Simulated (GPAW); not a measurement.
# Optical response of TaC, part 2 of 2

Aim: the dielectric function of TaC, and the optical constants that follow from it. The cell comes from an older database entry, whose edges can differ from later determinations, mostly by under a per cent.

GPAW 26.7.0; DFT, PBE, plane-wave PAW (GPAW data sets), scalar-relativistic, RPA, optical limit.

So far. Step 2 (Ground state): There are states at the Fermi level within the smearing, so the occupations stay smeared and the carriers get a Drude term.

The database entry behind the starting cell differs from later determinations by our own check (0.1 to 0.3 % short, probably kX units), so it need not match the best structure at ambient conditions.

### 4. Dielectric function, RPA

Transitions between filled and empty bands, summed over the zone, give the optical response, so mesh, band count and broadening shape it.

The induced potential is part of this response.

This step: DFT, PBE, plane-wave PAW (GPAW data sets), scalar-relativistic, RPA, optical limit (GPAW 26.7.0).

df.py

```python
from gpaw.response.df import DielectricFunction

df = DielectricFunction('full.gpw', frequencies={'type': 'nonlinear', 'domega0': 0.03, 'omega2': 8},
                        ecut=50,
                        eta=0.15,
                        nbands=22,
                        rate=0.05,
                        txt='df.txt')
for direction in ['x']:
    df.get_dielectric_function(xc='RPA', direction=direction, filename=f'df_{direction}.csv')
```

Run with:

```console
OMP_NUM_THREADS=1 python df.py
```

Numbers of over 12 decimals in the logs are rounded to 6 here.

Output:

```text
Using integrator: PointIntegrator
NonLinearFrequencyDescriptor(from 0.000 to 100.485 eV, 541 points)
Nonperiodic BCs:  [False False False]
Using integrator: PointIntegrator
NonLinearFrequencyDescriptor(from 0.000 to 100.485 eV, 541 points)
Nonperiodic BCs:  [False False False]
Using integrator: PointIntegrator

Calculating chi0 body with:
    Ground state adapter containing:
    Number of spins: 1
    Number of kpoints: 4913
    Number of irreducible kpoints: 165
    Number of completely occupied states: 8
    Number of partially occupied states: 11

    Linear response parametrization:
    q_c: [0.0, 0.0, 0.0]
    Number of frequency points: 541
    Planewave cutoff: 50.0
    Number of bands: 22
    Number of planewaves: 15
    Broadening (eta): 0.15

Integrating chi0 body.

Symmetries of q_c:
    Direct symmetries (Uq -> q): 48
    Indirect symmetries (TUq -> q): 0
In total 48 allowed symmetries.

165 groups of equivalent kpoints. 96.641563% reduction.

Integral kind: spectral function

Calculating chi0 optical extensions with:
    Ground state adapter containing:
    Number of spins: 1
    Number of kpoints: 4913
    Number of irreducible kpoints: 165
    Number of completely occupied states: 8
    Number of partially occupied states: 11

    Linear response parametrization:
    Number of frequency points: 541
    Planewave cutoff: 50.0
    Number of bands: 22
    Number of planewaves: 15
    Broadening (eta): 0.15
Integrating chi0 head and wings.

Symmetries of q_c:
    Direct symmetries (Uq -> q): 48
    Indirect symmetries (TUq -> q): 0
In total 48 allowed symmetries.

165 groups of equivalent kpoints. 96.641563% reduction.

Integral kind: spectral function wings

Calculating drude chi0 with:
    Number of frequency points:541
    Plasma frequency decay rate: 0.05 eV

    Ground state adapter containing:
    Number of spins: 1
    Number of kpoints: 4913
    Number of irreducible kpoints: 165
    Number of completely occupied states: 8
    Number of partially occupied states: 11

Symmetries of q_c:
    Direct symmetries (Uq -> q): 48
    Indirect symmetries (TUq -> q): 0
In total 48 allowed symmetries.

165 groups of equivalent kpoints. 96.641563% reduction.

Integral kind: intraband
Plasma frequency:
[[6.27-0.j 0.  -0.j 0.  +0.j]
 [0.  -0.j 6.27-0.j 0.  -0.j]
 [0.  +0.j 0.  -0.j 6.27-0.j]]
```

Wall time 14 s (1 thread of Arm Neoverse V1, shared host); peak memory 0.23 GiB.

Some rows of df_x.csv (energy; Re and Im without local fields; Re and Im with them):

```text
0.000000, 15752.237107, -0.000000, 15752.202419, -0.000000
0.429336, -182.472190, 54.480633, -182.504207, 54.483813
0.878195, -38.230558, 14.268611, -38.274159, 14.271467
1.347938, -8.765286, 7.930371, -8.797404, 7.934370
1.840057, -2.105162, 6.089154, -2.150462, 6.106283
2.356191, 2.302727, 5.941092, 2.238045, 5.948672
2.898142, 4.864173, 5.583261, 4.788360, 5.551991
3.467895, 8.261234, 6.316549, 8.186935, 6.293215
4.067647, 9.653940, 8.351217, 9.607662, 8.188803
4.699832, 5.084694, 14.422474, 5.272162, 14.399132
5.367152, 0.913250, 10.443773, 0.894929, 10.595497
6.072622, 0.272865, 8.705140, 0.238267, 8.768717
6.819608, 1.562034, 8.936320, 1.518439, 8.965202
7.611886, -0.490123, 6.018469, -0.525273, 6.005574
8.453705, 0.913955, 6.775914, 0.976708, 6.837510
9.349861, -1.599329, 4.527117, -1.667622, 4.694151
10.305790, -1.459980, 4.854900, -1.598114, 5.058592
11.327680, -0.154184, 4.114730, -0.436194, 4.243584
12.422601, -2.032432, 4.134636, -2.308615, 4.014922
13.598673, -2.072012, 2.341580, -2.250208, 2.165226
```

The Im ε, E ∥ x has structure finer than the step of the table below, so its rows give means over 0.5 eV, whole bins alone (the curve runs from 0.305 to 14.0 eV). Peaks (eV: height): 1.56: 9.86, 4.65: 14.5, 6.93: 9.41, 8.77: 9.08.

Sum at mesh points, not converged in k. Im ε, E ∥ x against photon energy; means over each step:

```
photon energy (eV)  Im ε, E ∥ x
               1.0         12.1
               1.5         8.65
               2.0         6.23
               2.5         5.96
               3.0         5.30
               3.5         6.29
               4.0         8.35
               4.5         13.4
               5.0         13.2
               5.5         10.4
               6.0         9.23
               6.5         8.02
               7.0         8.97
               7.5         6.78
               8.0         6.40
               8.5         7.39
               9.0         7.20
               9.5         4.85
              10.0         5.15
              10.5         4.66
              11.0         4.07
              11.5         4.77
              12.0         4.85
              12.5         3.90
              13.0         2.91
              13.5         2.33
```

Values under 1 per cm are given as 1; sum at mesh points, not converged in k. The absorption coefficient, E ∥ x by photon energy:

```
photon energy (eV)  absorption coefficient, E ∥ x (1/cm)
             0.492                                 5.9e5
             1.010                                 5.3e5
             1.486                                 4.3e5
             1.985                                 3.5e5
             2.508                                 3.2e5
             3.018                                 3.2e5
             3.510                                 3.8e5
             3.980                                 5.0e5
             4.516                                 9.2e5
             4.981                                 1.2e6
             5.515                                 1.2e6
             6.021                                 1.3e6
             6.494                                 1.2e6
             6.985                                 1.5e6
             7.496                                 1.5e6
             8.026                                 1.4e6
             8.516                                 1.5e6
             9.023                                 2.1e6
             9.483                                 1.7e6
            10.026                                 1.8e6
            10.519                                 1.9e6
            11.029                                 1.8e6
            11.479                                 1.9e6
            12.023                                 2.4e6
            12.504                                 2.4e6
            13.000                                 2.3e6
            13.512                                 2.3e6
```

The reflectivity at normal incidence, E ∥ x has structure finer than the step of the table below, so its rows give means over 0.5 eV, whole bins alone (the curve runs from 0.305 to 14.0 eV). Peaks (eV: height): 5.03: 44.6, 7.32: 42.3, 9.02: 49.0, 10.31: 39.7, 13.60: 51.5.

Sum at mesh points, not converged in k. Table of reflectivity at normal incidence, E ∥ x by photon energy; means over each step:

```
photon energy (eV)  reflectivity at normal incidence, E ∥ x (%)
               1.0                                         86.0
               1.5                                         60.7
               2.0                                         36.1
               2.5                                         27.2
               3.0                                         25.5
               3.5                                         29.9
               4.0                                         34.3
               4.5                                         41.8
               5.0                                         44.0
               5.5                                         40.5
               6.0                                         40.0
               6.5                                         36.1
               7.0                                         39.9
               7.5                                         38.8
               8.0                                         33.8
               8.5                                         35.0
               9.0                                         46.6
               9.5                                         38.3
              10.0                                         36.4
              10.5                                         38.6
              11.0                                         34.9
              11.5                                         33.5
              12.0                                         42.5
              12.5                                         46.5
              13.0                                         48.8
              13.5                                         50.8
```

The Im ε, E ∥ x has structure finer than the step of the table below, so its rows give means over 0.5 eV, whole bins alone (the curve runs from 0.305 to 14.0 eV). Peaks (eV: height): without local fields 1.56: 9.84, 4.65: 14.5, 6.93: 9.38, 8.77: 8.93; with local fields 1.56: 9.86, 4.65: 14.5, 6.93: 9.41, 8.77: 9.08.

Sum at mesh points, not converged in k. The Im ε, E ∥ x by photon energy; means over each step:

```csv
photon energy (eV),without local fields,with local fields
1.0,12.1,12.1
1.5,8.64,8.65
2.0,6.22,6.23
2.5,5.96,5.96
3.0,5.32,5.30
3.5,6.32,6.29
4.0,8.49,8.35
4.5,13.5,13.4
5.0,13.1,13.2
5.5,10.2,10.4
6.0,9.16,9.23
6.5,7.97,8.02
7.0,8.94,8.97
7.5,6.78,6.78
8.0,6.40,6.40
8.5,7.32,7.39
9.0,7.00,7.20
9.5,4.69,4.85
10.0,4.98,5.15
10.5,4.47,4.66
11.0,3.91,4.07
11.5,4.66,4.77
12.0,4.90,4.85
12.5,4.03,3.90
13.0,3.09,2.91
13.5,2.51,2.33
```

The loss function −Im 1/ε at q → 0, E ∥ x has structure finer than the step of the table below, so its rows give means over 0.5 eV, whole bins alone (the curve runs from 0.305 to 14.0 eV). Peaks (eV: height): 1.99: 0.165, 7.67: 0.167, 11.18: 0.240.

Sum at mesh points, not converged in k. The loss function −Im 1/ε at q → 0, E ∥ x by energy loss; means over each step:

energy loss (eV), loss function −Im 1/ε at q → 0, E ∥ x and a bar:
```
      1.0      0.015 
      1.5      0.073 ########
      2.0      0.150 ###################
      2.5      0.129 ################
      3.0      0.095 ###########
      3.5      0.060 ######
      4.0      0.053 #####
      4.5      0.054 #####
      5.0      0.074 ########
      5.5      0.095 ###########
      6.0      0.109 #############
      6.5      0.122 ###############
      7.0      0.110 #############
      7.5      0.146 ##################
      8.0      0.156 ####################
      8.5      0.135 #################
      9.0      0.124 ###############
      9.5      0.190 ########################
     10.0      0.187 ########################
     10.5      0.195 #########################
     11.0      0.230 ##############################
     11.5      0.207 ###########################
     12.0      0.174 ######################
     12.5      0.181 #######################
     13.0      0.203 ##########################
     13.5      0.218 ############################
```

At chosen wavelengths:

```
wavelength (nm)     n      k  R (%)     1/α
           1550  1.23  6.990   90.8   18 nm
           1064  1.06  4.278   81.1   20 nm
            633  1.70  1.783   35.1   28 nm
            405  2.53  1.011   24.9   32 nm
            365  2.98  0.974   29.0   30 nm
            308  3.27  1.227   33.8   20 nm
            248  2.83  2.396   44.5  8.2 nm
```

In reflection the computed colour is faintly orange: x = 0.334, y = 0.339, luminous reflectivity 30 %.

### 5. Results

**Reading.** At this level (PBE, RPA) TaC is a metal. The mesh is too coarse to trust the carriers' weight, the reflectivity or the colour to better than tens of per cent. In reflection the computed colour is faintly orange: x = 0.334, y = 0.339, luminous reflectivity 30 %. The carriers' damping of 0.05 eV is typed, not computed; it shapes the response at the lowest energies. Spin-orbit coupling is left out although heavy atoms are present. In this version of GPAW the matrix elements of the optical limit are incomplete, which can lower ε − 1 by up to a tenth where first-row anions or d states rule, and shift it by more in d metals. GPAW's carrier term has the form −ωp²/(ω + i·rate)², which damps like twice the rate and fails at low energy, so the curves leave the lowest energies out. The sum runs over mesh points 0.14 Å⁻¹ apart with no interpolation, so peaks are partly noise of the mesh, and the Drude plasma energy, a sum over the Fermi surface, isn't converged.

[Machine, clock and banner lines and Python warnings are left out of the logs.]

[Logs are printed without paths, hosts, clocks, repeated set-up lines and the standing remarks that a program may print on its own settings, such as how far it seeks lower states.]

[Hosts, paths, dates, database ids (printed as entryN), source tags and the programs' standing remarks are cut or masked in the printed files.]
